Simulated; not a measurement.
# Zr3N4 (I-43d): G0W0 under other settings, part 2 of 2

A base run on Zr3N4 (I-43d), then changed inputs.

G0W0 on PBE, plane waves, PAW; PAW set soft_1. Known limits of the many-body steps: not at the basis limit; no spin-orbit coupling; coarse k mesh.

So far. Step 2 (The base run: 2×2×2 mesh, 390 empty bands, screening to …): The gap on the mesh goes from 0.69 eV to 1.10 eV, a correction of +0.41 eV. Between the two edge states, bare exchange in place of the xc potential would open the gap by 7.93 eV, and correlation takes back 7.52 eV.

## Step 4: Variant: all filled levels at the zone centre

File input.yaml:

```yaml
crystal:
  lattice:
    - [-3.37, 3.37, 3.37]
    - [3.37, -3.37, 3.37]
    - [3.37, 3.37, -3.37]
  atoms:
    - { symbol: Zr, position: [0.25, 0.625, 0.375] }
    - { symbol: Zr, position: [0.375, 0.25, 0.625] }
    - { symbol: Zr, position: [0.75, 0.875, 0.125] }
    - { symbol: Zr, position: [0.125, 0.75, 0.875] }
    - { symbol: Zr, position: [0.625, 0.375, 0.25] }
    - { symbol: Zr, position: [0.875, 0.125, 0.75] }
    - { symbol: "N", position: [0.126, 0.126, 0.126] }
    - { symbol: "N", position: [0.874, 0.5, 0.0] }
    - { symbol: "N", position: [0.5, 0.0, 0.374] }
    - { symbol: "N", position: [0.0, 0.874, 0.5] }
    - { symbol: "N", position: [0.374, 0.5, 0.0] }
    - { symbol: "N", position: [0.626, 0.626, 0.626] }
    - { symbol: "N", position: [0.0, 0.374, 0.5] }
    - { symbol: "N", position: [0.5, 0.0, 0.874] }
kpoints:
  mp_grid: { grid: [2, 2, 2] }
hamiltonian:
  xc: pbe
  pseudopotentials: { kind: paw, paw: { folder: soft_1 } }
scf:
  occupations: { method: fixed }
gw:
  n_empty_bands: 347
  ecut_chi: 100
  qp_bands: [lowest, c2]
  qp_kpoints: [[0, 0, 0]]
  screening: { model: contour_deformation }
```

On the command line:

```bash
dft run input.yaml --threads 2 --pin off --max-ram 73728MiB --backend cuda --events-out ev --progress --plain --runs-dir out --devices 1 --max-vram 13GiB
```

Numbers of over 12 decimals in the logs are rounded to 6 here.

The program printed:

```text
GPUs: using 1 of 1 available (devices: 1).
[...]
GPU FFT provider: cuFFT
GPU libraries: cuBLAS 13.8.2, cuFFT 12.4.0, cuSOLVER 12.3.4
Crystal: 14 atoms, lattice volume = 153.091 Å³
Basis set: ecut = 420 eV, 3043 PW (Γ)
Bands: 70, of which v1, the nominal top of the filled ones, is band 56 counted from 1 (55 counted from 0)
Symmetry: 24 space group operations
[...]
k-points: 3 of 8
[...]
GPU buffer pool allocated for 64000 grid points (all kernels)
[...]
SCF iter   1: F=—  HF=-28197.855733 eV  |F-HF|=—  |Δ(HF+E_count)|=         —  Δρ=7.55e-2  dr2=1.05e1  ethr=3.10e-3  ⟨swp⟩=4.0  Hψ=668  notcnv=0  defer=25
[...]
SCF iter   8: F=-28195.837629 eV  HF=-28195.837629 eV  |F-HF|=8.91e-10  |Δ(HF+E_count)|=   1.32e-8  Δρ=1.89e-6  dr2=3.37e-9  ethr=8.93e-11  ⟨swp⟩=9.3  Hψ=702  notcnv=0
SCF 1 converged in 8 iterations: F = -28195.837629 eV  dr2 = 3.37e-9
[...]
G₀W₀ screening: q 1/3
[... further progress lines ...]
[...]
SCF converged after 8 iterations
Free energy (F): -28195.837629 eV
[...]
Internal energy: -28195.837629 eV  (E = F + TS)
E sigma→0 (E₀):  -28195.837629 eV
Fermi energy:    16.199450 eV
[...]
--- Band table (eV) ---
  k-point 0: bands = [... 52 lower, 14.9539, 16.1994, 16.1994, 16.1994, 16.8888, 16.8888, 17.7017, 17.7017, ... 10 higher]
  k-point 1: bands = [... 52 lower, 14.6718, 14.6718, 15.2936, 15.2936, 18.4568, 18.4568, 18.5408, 18.5408, ... 10 higher]
  k-point 2: bands = [... 52 lower, 15.6443, 15.6443, 15.6443, 15.6443, 19.6007, 19.6007, 19.6007, 19.6007, ... 10 higher]
[...]
`?` marks the rows in doubt; gw_qp.tsv's column doubts and the gw_qp event give each row's grounds
[...]
0     1    -32.3938   -41.7626    13.0476   -28.0511  0.6496   -33.0739   -33.0577  root
     0     2    -32.2493   -41.8958    12.9749   -28.2544  0.6613   -32.9339   -32.9158  root
     0     3    -32.2493   -41.8958    12.9749   -28.2544  0.6613   -32.9339   -32.9158  root
     0     4    -32.2493   -41.8958    12.9749   -28.2544  0.6613   -32.9339   -32.9158  root
     0     5    -32.2010   -41.9389    12.9510   -28.3144  0.6647   -32.8929   -32.8744  root
     0     6    -32.2010   -41.9389    12.9510   -28.3144  0.6647   -32.8929   -32.8744  root
     0     7    -10.9558   -32.9014     7.9040   -24.2054  0.7399   -11.7743   -11.7478  root
     0     8    -10.9558   -32.9014     7.9040   -24.2054  0.7399   -11.7743   -11.7478  root
[...]
0    25      0.9521   -27.3231     9.2425   -17.7792  0.5933     0.6456     0.6507  root ?
[...]
0    55     16.1994   -21.3367     2.9427   -18.5432  0.7539    16.3484    16.3487  root
     0    56     16.1994   -21.3367     2.9427   -18.5432  0.7539    16.3484    16.3487  root
     0    57     16.8888   -10.8865    -4.5977   -16.0250  0.7903    17.4340    17.4295  root
     0    58     16.8888   -10.8865    -4.5977   -16.0250  0.7903    17.4340    17.4295  root
```

It took 6.8 s on 1 × NVIDIA H100 80GB HBM3 (shared by 6 runs) with 2 threads of AMD EPYC 7R13 (Zen 3), shared host; peak memory 1.2 GiB.

Absolute levels on the run's own zero. QP, by row, the first 40 of 58 rows:

```
k index  band  KS (eV)  Sigma_x (eV)  Sigma_c (eV)  Vxc (eV)       Z  QP linearised (eV)  QP (eV)  source         doubts
      0     1   -32.39        -41.76         13.05    -28.05  0.6496              -33.07   -33.06    root               
      0     2   -32.25         -41.9         12.97    -28.25  0.6613              -32.93   -32.92    root               
      0     3   -32.25         -41.9         12.97    -28.25  0.6613              -32.93   -32.92    root               
      0     4   -32.25         -41.9         12.97    -28.25  0.6613              -32.93   -32.92    root               
      0     5    -32.2        -41.94         12.95    -28.31  0.6647              -32.89   -32.87    root               
      0     6    -32.2        -41.94         12.95    -28.31  0.6647              -32.89   -32.87    root               
      0     7   -10.96         -32.9         7.904    -24.21  0.7399              -11.77   -11.75    root               
      0     8   -10.96         -32.9         7.904    -24.21  0.7399              -11.77   -11.75    root               
      0     9   -10.96         -32.9         7.904    -24.21  0.7399              -11.77   -11.75    root               
      0    10   -10.86        -33.05         7.903    -24.32   0.753              -11.71   -11.68    root               
      0    11   -10.86        -33.05         7.903    -24.32   0.753              -11.71   -11.68    root               
      0    12   -10.86        -33.05         7.903    -24.32   0.753              -11.71   -11.68    root               
      0    13   -10.76        -32.94         7.665    -24.47  0.7257              -11.58   -11.56    root               
      0    14   -10.33         -33.4         7.509    -25.05    0.76               -11.2   -11.18    root               
      0    15   -10.33         -33.4         7.509    -25.05    0.76               -11.2   -11.18    root               
      0    16   -10.33         -33.4         7.509    -25.05    0.76               -11.2   -11.18    root               
      0    17   -10.27        -33.32         7.374    -25.15  0.7316              -11.09   -11.07    root               
      0    18   -10.27        -33.32         7.374    -25.15  0.7316              -11.09   -11.07    root               
      0    19   -10.04        -33.58         7.301    -25.47  0.7432              -10.87   -10.85    root               
      0    20   -10.04        -33.58         7.301    -25.47  0.7432              -10.87   -10.85    root               
      0    21   -10.04        -33.58         7.301    -25.47  0.7432              -10.87   -10.85    root               
      0    22   -10.03        -33.64         7.345    -25.46  0.7594              -10.89   -10.87    root               
      0    23   -10.03        -33.64         7.345    -25.46  0.7594              -10.89   -10.87    root               
      0    24   -10.03        -33.64         7.345    -25.46  0.7594              -10.89   -10.87    root               
      0    25   0.9521        -27.32         9.242    -17.78  0.5933              0.6456   0.6507    root  z_under_floor
      0    26    1.939        -27.62         8.869    -18.38  0.6343               1.558    1.565    root               
      0    27    3.456        -28.33         8.091    -19.75  0.7121               2.959    2.968    root               
      0    28    3.456        -28.33         8.091    -19.75  0.7121               2.959    2.968    root               
      0    29    3.456        -28.33         8.091    -19.75  0.7121               2.959    2.968    root               
      0    30     3.51        -28.15         8.176    -19.48  0.7099               3.004    3.014    root               
      0    31     3.51        -28.15         8.176    -19.48  0.7099               3.004    3.014    root               
      0    32     3.51        -28.15         8.176    -19.48  0.7099               3.004    3.014    root               
      0    33    10.48        -20.57           4.8    -15.64  0.6912               10.35    10.35    root               
      0    34    10.48        -20.57           4.8    -15.64  0.6912               10.35    10.35    root               
      0    35     10.5         -20.4         4.604    -15.66  0.7064               10.36    10.36    root               
      0    36     10.5         -20.4         4.604    -15.66  0.7064               10.36    10.36    root               
      0    37     10.5         -20.4         4.604    -15.66  0.7064               10.36    10.36    root               
      0    38    11.44        -20.67         4.353    -16.28  0.6913                11.4     11.4    root               
      0    39    11.44        -20.67         4.353    -16.28  0.6913                11.4     11.4    root               
      0    40     11.8        -21.37         4.164    -17.06  0.7201               11.65    11.65    root
```

Against the base:

```
              setting        base       variant
          empty bands         390           347
screening cutoff (eV)         108           100
         levels asked    v4 to c4  lowest to c2
         points asked  band edges   [[0, 0, 0]]
```

## Step 5: Results

```
base                                 : 1.10 eV, 7.2 s
fewer bands                          : 1.06 eV, 5.6 s
all filled levels at the zone centre : direct gap at the listed points 1.08 eV, 6.8 s
```

In words: Fewer bands: the gap moves by −0.04 eV; such settings are too crude to quote. The variant differs from the base in empty bands and screening cutoff together, so the change can't be laid to one of them. All filled levels at the zone centre: only the listed points were computed; the least direct gap there is 1.08 eV, with empty bands, screening cutoff, levels asked and points asked changed against the base. All runs here use a coarse mesh and modest cutoffs; they test settings and are not final values. The 2×2×2 mesh is coarse for this cell (its supercell is 12 Å along the shortest edge). The RPA ε∞ on it, from the PBE start, is 12.76; such meshes misread the long-range screening, most where the gap is narrow. The many-body steps are scalar-relativistic: spin-orbit coupling is not in them.

[Paths, hosts, dates, memory and timing lines, banners, echoed tables and standing remarks are left out of the program output.]

[Logs are printed without paths, hosts, clocks, repeated set-up lines and the standing remarks that a program may print on its own settings, such as how far it seeks lower states.]

[Runs of the session that timed out or met a known fault of the program may be left out.]

[Cells called generated may have been cut or substituted from an entry of the Crystallography Open Database or the Materials Project.]

[Hosts, paths, dates, database ids (printed as entryN), source tags and the programs' standing remarks are cut or masked in the printed files.]
